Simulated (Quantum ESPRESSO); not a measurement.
# TlCl: valence-band photoemission, part 4 of 20

Aim: the valence spectrum of TlCl from He I to hard X-rays, and which orbitals make each feature.

Quantum ESPRESSO 7.5; DFT, PBE, plane waves, ultrasoft GBRV pseudopotentials, scalar-relativistic (the session's first sound run).

So far. Step 2 (The base run: self-consistent run): At this level the gap is 2.08 eV on the k-mesh of the self-consistent run, which can miss the band edges.

The database entry behind the starting cell differs from later determinations by our own check (0.1 to 0.3 % short, probably kX units), so it need not match the best structure at ambient conditions.

**4. Projected DOS and spectra (continued)**

Shapes are the site's partial DOS without matrix elements, which overweights lines from ligand s bands. The intensity by emission energy less the core level's binding energy, zero at the valence-band maximum; read off at these points; values in % of the unpolarised maximum:

```
emission energy less the core level's binding energy (eV)  Cl K-beta  Cl L2,3
                                                   -14.00      0.194     38.4
                                                   -13.50      0.254     98.5
                                                   -13.00      0.274     47.6
                                                   -12.50      0.300     15.7
                                                   -12.00      0.336     7.24
                                                   -11.50      0.388     4.14
                                                   -11.00      0.470     2.71
                                                   -10.50      0.626     2.05
                                                   -10.00      0.915     2.31
                                                    -9.50      0.958     2.05
                                                    -9.00      0.830     1.05
                                                    -8.50      0.857    0.756
                                                    -8.00      0.982    0.603
                                                    -7.50       1.19    0.505
                                                    -7.00       1.53    0.440
                                                    -6.50       2.13    0.404
                                                    -6.00       3.38    0.421
                                                    -5.50       6.65    0.714
                                                    -5.00       11.7     2.84
                                                    -4.50       12.4     1.73
                                                    -4.00       11.7    0.574
                                                    -3.50       13.8    0.316
                                                    -3.00       25.1    0.290
                                                    -2.50       51.3    0.654
                                                    -2.00       77.7    0.960
                                                    -1.50       98.3    0.660
                                                    -1.35       99.7    0.577
                                                    -1.00       79.8    0.409
                                                    -0.50       47.4    0.536
                                                     0.00       19.9    0.148
                                                     0.50       8.63    0.101
                                                     1.00       4.95   0.0895
```

The spectra weight each projected shell by its atomic cross section (Dirac–Hartree–Slater) and angular factor, for unpolarised light with the analyser at 60° from the beam. Broadening, on top of any smearing of the DOS itself: a Gaussian of 0.35 eV and a Lorentzian of 0.2 eV plus 0.05 times the binding energy (full widths). Curves are cut 10 eV under the photon energy, above any shell that the free atom's threshold puts out of reach, or at the lower edge of the window: 8.7 eV at 21.2 eV, 14.1 eV at 40.8 eV, 14.1 eV at 1486.7 eV, 14.1 eV at 5950 eV and 14.1 eV at 9251.7 eV. Dipole terms alone, which is rough above 3 keV; no background, satellites or final-state effects.

Share of each shell in the spectrum's area (%), by photon energy:

```
shell  21.2 eV  40.8 eV  1486.7 eV  5950 eV  9251.7 eV
Tl 5d      0.0     97.8       86.6     88.0       84.9
Tl 6s      2.4      0.1        2.2      5.0        7.8
Tl 6p      2.6      0.2        0.4      0.9        1.3
Cl 3s      0.0      0.6        5.3      4.7        5.1
Cl 3p     95.1      1.3        5.6      1.4        1.0
```

Cross sections used, in Mb an electron:

```
shell  21.2 eV  40.8 eV  1486.7 eV  5950 eV  9251.7 eV
Tl 5d        -      4.7     0.0032   1.3e-4     3.7e-5
Tl 6s     0.21    0.022     4.1e-4   3.9e-5     1.7e-5
Tl 6p     0.60     0.11     1.9e-4   1.6e-5     6.4e-6
Cl 3s        -     0.19     0.0012   4.5e-5     1.4e-5
Cl 3p      2.7     0.12     3.8e-4   4.0e-6     8.2e-7
```

**5. The base run: bands**

The bands are solved at chosen points on the fixed potential.

bands.in reads:

```
&control
  calculation = 'bands'
  prefix = 'pes'
  outdir = './tmp'
  pseudo_dir = './pp'
  verbosity = 'high'
/
&system
  ibrav = 0
  nat = 2
  ntyp = 2
  ecutwfc = 40.0
  ecutrho = 200.0
  occupations = 'smearing'
  nbnd = 18
  smearing = 'fd'
  degauss = 0.00147
/
&electrons
  conv_thr = 1.2e-08
  mixing_beta = 0.5
  electron_maxstep = 120
  diago_full_acc = .true.
/
ATOMIC_SPECIES
Tl 204.3800 tl_pbe_v1.2.uspp.F.UPF
Cl 35.4500 cl_pbe_v1.4.uspp.F.UPF
CELL_PARAMETERS angstrom
 3.834000000 0.000000000 0.000000000
 0.000000000 3.834000000 0.000000000
 0.000000000 0.000000000 3.834000000
ATOMIC_POSITIONS crystal
Tl 0.000000000 0.000000000 0.000000000
Cl 0.500000000 0.500000000 0.500000000
K_POINTS crystal
92
 0.00000000 0.00000000 0.00000000 1
 0.00000000 0.03333333 0.00000000 1
 0.00000000 0.06666667 0.00000000 1
 0.00000000 0.10000000 0.00000000 1
 0.00000000 0.13333333 0.00000000 1
 0.00000000 0.16666667 0.00000000 1
 ! [... 84 more points ...]
 0.50000000 0.50000000 0.03333333 1
 0.50000000 0.50000000 0.00000000 1
```

On the command line:

```console
> OMP_NUM_THREADS=1 mpirun -n 4 pw.x -nk 4 -in bands.in > bands.out
```

Output:

```text
[banner, memory and clock lines left out]
Program PWSCF v.7.5 starts

          URL

     Atomic positions and unit cell read from directory:
     ./tmp/pes.save/

     Message from routine setup:
     using ibrav=0 with symmetry is DISCOURAGED, use correct ibrav instead

     G-vector sticks info

     bravais-lattice index     =            0
     lattice parameter (alat)  =       7.2452  a.u.
     unit-cell volume          =     380.3233 (a.u.)^3
     number of atoms/cell      =            2
     number of atomic types    =            2
     number of electrons       =        20.00
     number of Kohn-Sham states=           18
     kinetic-energy cutoff     =      40.0000  Ry
     charge density cutoff     =     200.0000  Ry
     Exchange-correlation=  SLA  PW   PBX  PBC
                           (   1   4   3   4   0   0   0)

     celldm(1)=   7.245210  celldm(2)=   0.000000  celldm(3)=   0.000000
     celldm(4)=   0.000000  celldm(5)=   0.000000  celldm(6)=   0.000000

     crystal axes: (cart. coord. in units of alat)
               a(1) = (   1.000000   0.000000   0.000000 )
               a(2) = (   0.000000   1.000000   0.000000 )
               a(3) = (   0.000000   0.000000   1.000000 )

     reciprocal axes: (cart. coord. in units 2 pi/alat)
               b(1) = (  1.000000  0.000000  0.000000 )
               b(2) = (  0.000000  1.000000  0.000000 )
               b(3) = (  0.000000  0.000000  1.000000 )

     PseudoPot. # 1 for Tl read from file:
     ./pp/tl_pbe_v1.2.uspp.F.UPF
     Pseudo is Ultrasoft + core correction, Zval = 13.0
     Generated by new atomic code, or converted to UPF format
     Using radial grid of  899 points,  6 beta functions with:
                l(1) =   0
                l(2) =   0
                l(3) =   1
                l(4) =   1
                l(5) =   2
                l(6) =   2
     Q(r) pseudized with  6 coefficients,  rinner =    1.100   1.100   1.100
                                                       1.100   1.100

     PseudoPot. # 2 for Cl read from file:
     ./pp/cl_pbe_v1.4.uspp.F.UPF
     Pseudo is Ultrasoft + core correction, Zval =  7.0
     Generated by new atomic code, or converted to UPF format
     Using radial grid of  909 points,  6 beta functions with:
                l(1) =   0
                l(2) =   0
                l(3) =   1
                l(4) =   1
                l(5) =   2
                l(6) =   2
     Q(r) pseudized with  8 coefficients,  rinner =    1.300   1.300   1.300
                                                       1.300   1.300

     atomic species   valence    mass     pseudopotential
     Tl               13.00   204.38000     Tl( 1.00)
     Cl                7.00    35.45000     Cl( 1.00)

     48 Sym. Ops., with inversion, found

                                    s                        frac. trans.

      isym =  1     identity

 cryst.   s( 1) = (     1          0          0      )
                  (     0          1          0      )
                  (     0          0          1      )

 cart.    s( 1) = (  1.0000000  0.0000000  0.0000000 )
                  (  0.0000000  1.0000000  0.0000000 )
                  (  0.0000000  0.0000000  1.0000000 )

      isym =  2     180 deg rotation - cart. axis [0,0,1]

 cryst.   s( 2) = (    -1          0          0      )
                  (     0         -1          0      )
                  (     0          0          1      )

 cart.    s( 2) = ( -1.0000000  0.0000000  0.0000000 )
                  (  0.0000000 -1.0000000  0.0000000 )
                  (  0.0000000  0.0000000  1.0000000 )

      isym =  3     180 deg rotation - cart. axis [0,1,0]

 cryst.   s( 3) = (    -1          0          0      )
                  (     0          1          0      )
                  (     0          0         -1      )

 cart.    s( 3) = ( -1.0000000  0.0000000  0.0000000 )
                  (  0.0000000  1.0000000  0.0000000 )
                  (  0.0000000  0.0000000 -1.0000000 )

      isym =  4     180 deg rotation - cart. axis [1,0,0]

 cryst.   s( 4) = (     1          0          0      )
                  (     0         -1          0      )
                  (     0          0         -1      )

 cart.    s( 4) = (  1.0000000  0.0000000  0.0000000 )
                  (  0.0000000 -1.0000000  0.0000000 )
                  (  0.0000000  0.0000000 -1.0000000 )

      isym =  5     180 deg rotation - cart. axis [1,1,0]

 cryst.   s( 5) = (     0          1          0      )
[...]
cart.    s( 5) = (  0.0000000  1.0000000  0.0000000 )
[...]
isym =  6     180 deg rotation - cart. axis [1,-1,0]

 cryst.   s( 6) = (     0         -1          0      )
[...]
cart.    s( 6) = (  0.0000000 -1.0000000  0.0000000 )
[...]
isym =  7      90 deg rotation - cart. axis [0,0,-1]

 cryst.   s( 7) = (     0         -1          0      )
[...]
cart.    s( 7) = (  0.0000000  1.0000000  0.0000000 )
[...]
isym =  8      90 deg rotation - cart. axis [0,0,1]

 cryst.   s( 8) = (     0          1          0      )
[...]
cart.    s( 8) = (  0.0000000 -1.0000000  0.0000000 )
[...]
isym =  9     180 deg rotation - cart. axis [1,0,1]

 cryst.   s( 9) = (     0          0          1      )
[...]
cart.    s( 9) = (  0.0000000  0.0000000  1.0000000 )
[...]
isym = 10     180 deg rotation - cart. axis [-1,0,1]

 cryst.   s(10) = (     0          0         -1      )
[...]
cart.    s(10) = (  0.0000000  0.0000000 -1.0000000 )
[...]
isym = 11      90 deg rotation - cart. axis [0,1,0]

 cryst.   s(11) = (     0          0         -1      )
[...]
cart.    s(11) = (  0.0000000  0.0000000  1.0000000 )
[...]
isym = 12      90 deg rotation - cart. axis [0,-1,0]

 cryst.   s(12) = (     0          0          1      )
[...]
cart.    s(12) = (  0.0000000  0.0000000 -1.0000000 )
[...]
isym = 13     180 deg rotation - cart. axis [0,1,1]

 cryst.   s(13) = (    -1          0          0      )
[...]
cart.    s(13) = ( -1.0000000  0.0000000  0.0000000 )
[...]
isym = 14     180 deg rotation - cart. axis [0,1,-1]

 cryst.   s(14) = (    -1          0          0      )
[...]
cart.    s(14) = ( -1.0000000  0.0000000  0.0000000 )
[...]
isym = 15      90 deg rotation - cart. axis [-1,0,0]

 cryst.   s(15) = (     1          0          0      )
[...]
k(    8) = (   0.0000000   0.2333333   0.0000000), wk =   0.0217391
        k(    9) = (   0.0000000   0.2666667   0.0000000), wk =   0.0217391
        k(   10) = (   0.0000000   0.3000000   0.0000000), wk =   0.0217391
        k(   11) = (   0.0000000   0.3333333   0.0000000), wk =   0.0217391
        k(   12) = (   0.0000000   0.3666667   0.0000000), wk =   0.0217391
        k(   13) = (   0.0000000   0.4000000   0.0000000), wk =   0.0217391
        k(   14) = (   0.0000000   0.4333333   0.0000000), wk =   0.0217391
        k(   15) = (   0.0000000   0.4666667   0.0000000), wk =   0.0217391
        k(   16) = (   0.0000000   0.5000000   0.0000000), wk =   0.0217391
[...]
cryst. coord.
[...]
k(   85) = (   0.5000000   0.5000000   0.2333333), wk =   0.0217391
        k(   86) = (   0.5000000   0.5000000   0.2000000), wk =   0.0217391
        k(   87) = (   0.5000000   0.5000000   0.1666667), wk =   0.0217391
        k(   88) = (   0.5000000   0.5000000   0.1333333), wk =   0.0217391
        k(   89) = (   0.5000000   0.5000000   0.1000000), wk =   0.0217391
        k(   90) = (   0.5000000   0.5000000   0.0666667), wk =   0.0217391
        k(   91) = (   0.5000000   0.5000000   0.0333333), wk =   0.0217391
        k(   92) = (   0.5000000   0.5000000   0.0000000), wk =   0.0217391

     Dense  grid:    18037 G-vectors     FFT dimensions: (  36,  36,  36)

     Smooth grid:    13037 G-vectors     FFT dimensions: (  30,  30,  30)

     Dynamical RAM for                 wfc:       0.45 MB

     Dynamical RAM for     wfc (w. buffer):       0.45 MB

     Dynamical RAM for           str. fact:       0.55 MB

     Dynamical RAM for           local pot:       0.00 MB

     Dynamical RAM for          nlocal pot:       0.89 MB

     Dynamical RAM for                qrad:       2.27 MB

     Dynamical RAM for          rho,v,vnew:       1.89 MB

     Dynamical RAM for           G-vectors:       1.13 MB

     Dynamical RAM for          h,s,v(r/c):       0.06 MB

     Dynamical RAM for          <psi|beta>:       0.01 MB

     Dynamical RAM for                 psi:       0.89 MB

     Dynamical RAM for                hpsi:       0.89 MB

     Dynamical RAM for                spsi:       0.89 MB

     Dynamical RAM for      wfcinit/wfcrot:       0.90 MB

     Dynamical RAM for           addusdens:      13.07 MB

     Check: negative core charge=   -0.000007

     The potential is recalculated from file :
     ./tmp/pes.save/charge-density

     negative rho (up, down):  6.769E-02 0.000E+00
     Starting wfcs are   13 randomized atomic wfcs +    5 random wfcs

     Band Structure Calculation
     Davidson diagonalization with overlap

     Computing kpt #:     1  of    23 on this pool

     Computing kpt #:     2  of    23 on this pool

     Computing kpt #:     3  of    23 on this pool

     Computing kpt #:     4  of    23 on this pool

     Computing kpt #:     5  of    23 on this pool

     Computing kpt #:     6  of    23 on this pool

     Computing kpt #:     7  of    23 on this pool
     c_bands:  1 eigenvalues not converged

     Computing kpt #:     8  of    23 on this pool

     Computing kpt #:     9  of    23 on this pool

     Computing kpt #:    10  of    23 on this pool

     Computing kpt #:    11  of    23 on this pool

     Computing kpt #:    12  of    23 on this pool

     Computing kpt #:    13  of    23 on this pool

     Computing kpt #:    14  of    23 on this pool

     Computing kpt #:    15  of    23 on this pool

     Computing kpt #:    16  of    23 on this pool

     Computing kpt #:    17  of    23 on this pool

     Computing kpt #:    18  of    23 on this pool

     Computing kpt #:    19  of    23 on this pool

     Computing kpt #:    20  of    23 on this pool

     Computing kpt #:    21  of    23 on this pool

     Computing kpt #:    22  of    23 on this pool

     Computing kpt #:    23  of    23 on this pool

     ethr =  6.00E-11,  avg # of iterations = 69.5

     End of band structure calculation

          k = 0.0000 0.0000 0.0000 (  1647 PWs)   bands (ev):

    -8.3992  -4.5560  -4.5560  -4.3111  -4.3111  -4.3111   0.8200   3.8548
     3.8548   3.8548  13.1970  13.1970  13.1984  13.1984  13.1984  17.9023
    19.3048  19.3048

          k = 0.0000 0.0333 0.0000 (  1627 PWs)   bands (ev):

    -8.3966  -4.5556  -4.5537  -4.3115  -4.3115  -4.3110   0.8092   3.8591
     3.8591   3.8639  12.8313  13.1844  13.1844  13.2037  13.5274  17.9725
    19.2926  19.2926

          k = 0.0000 0.0667 0.0000 (  1631 PWs)   bands (ev):

    -8.3889  -4.5549  -4.5484  -4.3143  -4.3143  -4.3108   0.7776   3.8722
     3.8722   3.8912  12.4234  13.1431  13.1431  13.2237  13.8354  18.1707
    19.2622  19.2622

          k = 0.0000 0.1000 0.0000 (  1631 PWs)   bands (ev):

    -8.3765  -4.5542  -4.5391  -4.3188  -4.3188  -4.3100   0.7269   3.8933
     3.8933   3.9366  11.9794  13.0762  13.0762  13.2569  14.1411  18.4653
    19.2290  19.2290

          k = 0.0000 0.1333 0.0000 (  1631 PWs)   bands (ev):

    -8.3598  -4.5532  -4.5268  -4.3246  -4.3246  -4.3095   0.6601   3.9219
     3.9219   4.0001  11.5098  12.9866  12.9866  13.3029  14.4620  18.8173
    19.2092  19.2092

          k = 0.0000 0.1667 0.0000 (  1631 PWs)   bands (ev):

    -8.3394  -4.5520  -4.5118  -4.3315  -4.3315  -4.3091   0.5807   3.9568
     3.9568   4.0816  11.0263  12.8784  12.8784  13.3611  14.8098  19.1894
    19.2150  19.2150

          k = 0.0000 0.2000 0.0000 (  1631 PWs)   bands (ev):

    -8.3161  -4.5506  -4.4954  -4.3393  -4.3393  -4.3084   0.4928   3.9968
     3.9968   4.1807  10.5393  12.7565  12.7565  13.4309  15.1905  19.1823
    19.2541  19.2541

          k = 0.0000 0.2333 0.0000 (  1631 PWs)   bands (ev):

    -8.2908  -4.5495  -4.4777  -4.3474  -4.3474  -4.3079   0.4007   4.0402
     4.0402   4.2972  10.0577  12.6265  12.6265  13.5109  15.6062  18.7764
    19.2873  19.3303

          k = 0.0000 0.2667 0.0000 (  1639 PWs)   bands (ev):

[...]
19.2830  19.4445

          k = 0.0000 0.3000 0.0000 (  1642 PWs)   bands (ev):

[...]
19.2788  19.5963

          k = 0.0000 0.3333 0.0000 (  1630 PWs)   bands (ev):

[...]
19.2749  19.7841

          k = 0.0000 0.3667 0.0000 (  1626 PWs)   bands (ev):

[...]
19.2713  20.0057

          k = 0.0000 0.4000 0.0000 (  1630 PWs)   bands (ev):

[...]
19.2684  20.2582

          k = 0.0000 0.4333 0.0000 (  1630 PWs)   bands (ev):

[...]
19.2662  20.5380

          k = 0.0000 0.4667 0.0000 (  1630 PWs)   bands (ev):

[...]
k = 0.0000 0.5000 0.0000 (  1622 PWs)   bands (ev):

[...]
19.8102  20.6859

          k = 0.1667 0.5000 0.1667 (  1622 PWs)   bands (ev):

[...]
19.1233  20.5011

          k = 0.1333 0.5000 0.1333 (  1618 PWs)   bands (ev):

[...]
18.4641  20.3565

          k = 0.1000 0.5000 0.1000 (  1626 PWs)   bands (ev):

[...]
18.4874  20.2680

          k = 0.0667 0.5000 0.0667 (  1626 PWs)   bands (ev):

    -8.1386  -4.5295  -4.3959  -4.3820  -4.3810  -4.3093   0.0155   4.0957
     4.2386   5.2347   7.7421  11.6028  12.0947  14.2615  17.3813  18.5984
    18.9413  20.2692

          k = 0.0333 0.5000 0.0333 (  1638 PWs)   bands (ev):

    -8.1456  -4.5387  -4.3928  -4.3893  -4.3870  -4.3052  -0.0454   4.2354
     4.2752   5.3418   7.5372  11.8466  11.9785  14.1522  17.0518  19.0982
    19.2089  20.3660

          k = 0.0000 0.5000 0.0000 (  1622 PWs)   bands (ev):

    -8.1479  -4.5413  -4.3915  -4.3915  -4.3888  -4.3032  -0.0656   4.2877
     4.2877   5.3793   7.4624  11.9358  11.9358  14.1153  16.9341  19.2644
    19.2901  20.3992

          k = 0.5000 0.5000 0.5000 (  1640 PWs)   bands (ev):

    -7.8475  -4.4931  -4.4931  -4.4931  -4.2411  -4.2411   3.2156   3.3679
     3.3679   3.3679   7.9200   7.9200   7.9200  18.2359  18.2359  18.2359
    21.8513  21.8513

          k = 0.5000 0.5000 0.4667 (  1640 PWs)   bands (ev):

[... further rows ...]
```

It took 13 s on 4 MPI ranks of Arm Neoverse V1, shared host; 52 s of CPU time.

This step gave:

* gap on the path: 2.083 eV
* least direct gap on the path: 2.083 eV
* valence top on path: 4.00e-4 eV

The electronic bands at the labelled points (eV, zero at the valence-band maximum; v1 is the highest filled band, c1 the lowest empty one):

```
          point     v4     v3     v2     v1    c1    c2    c3
              Γ  -4.56  -1.52  -1.52  -1.52  7.82  7.82  7.82
0.47 of the way  -4.98  -1.34  -1.34  -1.08  4.68  7.25  7.25
              X  -5.45  -1.09  -1.09   0.00  2.08  6.56  6.56
0.53 of the way  -4.79  -2.30  -1.14  -1.07  3.62  5.38  7.36
              M  -3.37  -2.98  -2.98  -1.05  4.89  4.89  8.42
0.47 of the way  -4.86  -2.36  -1.17  -0.51  4.01  5.52  7.29
              Γ  -4.56  -1.52  -1.52  -1.52  7.82  7.82  7.82
0.47 of the way  -4.69  -1.94  -1.94  -0.52  5.07  5.07  5.31
              R  -2.16  -2.01  -2.01  -2.01  2.54  2.54  2.54
0.53 of the way  -4.45  -2.15  -1.55  -1.17  3.71  4.23  6.55
              X  -5.45  -1.09  -1.09   0.00  2.08  6.56  6.56
      jump to R  -2.16  -2.01  -2.01  -2.01  2.54  2.54  2.54
0.47 of the way  -2.83  -2.50  -2.50  -1.62  3.56  3.56  4.57
              M  -3.37  -2.98  -2.98  -1.05  4.89  4.89  8.42
```

The electronic bands as a text plot (rows in eV, shown from -8.0 to 8.1 only):

```
    7.7 |+++         +    ++   +++++
    7.1 |   +++   +++       +++  + +                 +++       +
    6.4 | +    ++++           +++   ++              +   ++    +
    5.7 |  +       +        ++ +     +++           +  ++
    5.1 |           ++++++++  +        ++++       +          +  +
    4.4 |   +        ++  ++  +           + +        ++      + ++
    3.7 |    +      +      ++             + +    +++++       +
    3.1 |     +    +                       ++++ +++   +   +++
    2.4 |      ++++                           +++      ++++
    1.7 |
    1.0 |
    0.4 |
   -0.3 |     *****         **        ***             ****
   -1.0 |  **********************   **   *          ******     **
   -1.6 |****     ** *    *   *********** ****   *******   ****
   -2.3 |           ***  *  **           *************    ****
   -3.0 |             ******                *    *          *****
   -3.6 |              ***                **      **            *
   -4.3 |*           **   **     ***     *          *
   -5.0 | *****   ***       *****   *****            ***
   -5.7 |      ***                                      **
   -6.3 |
   -7.0 |
   -7.7 |
         Γ      X      M          Γ            R        X|R     M
```

At this level the gap is 2.08 eV on the path.

The path shows a direct gap of 2.08 eV (valence top at X, conduction bottom at X).

(Part 4 of 20 ends here.)

[Logs are printed without paths, hosts, clocks, repeated set-up lines and the standing remarks that a program may print on its own settings, such as how far it seeks lower states.]

[Hosts, paths, dates, database ids (printed as entryN), source tags and the programs' standing remarks are cut or masked in the printed files.]

[Maps of the electrostatic potential energy from the unnamed code leave out the sawtooth potential of an applied field or a dipole correction, so their vacuum need not be flat; work functions include it.]

[Peak lists hold at most the 14 tallest peaks of each spectrum; further lines can be left out.]
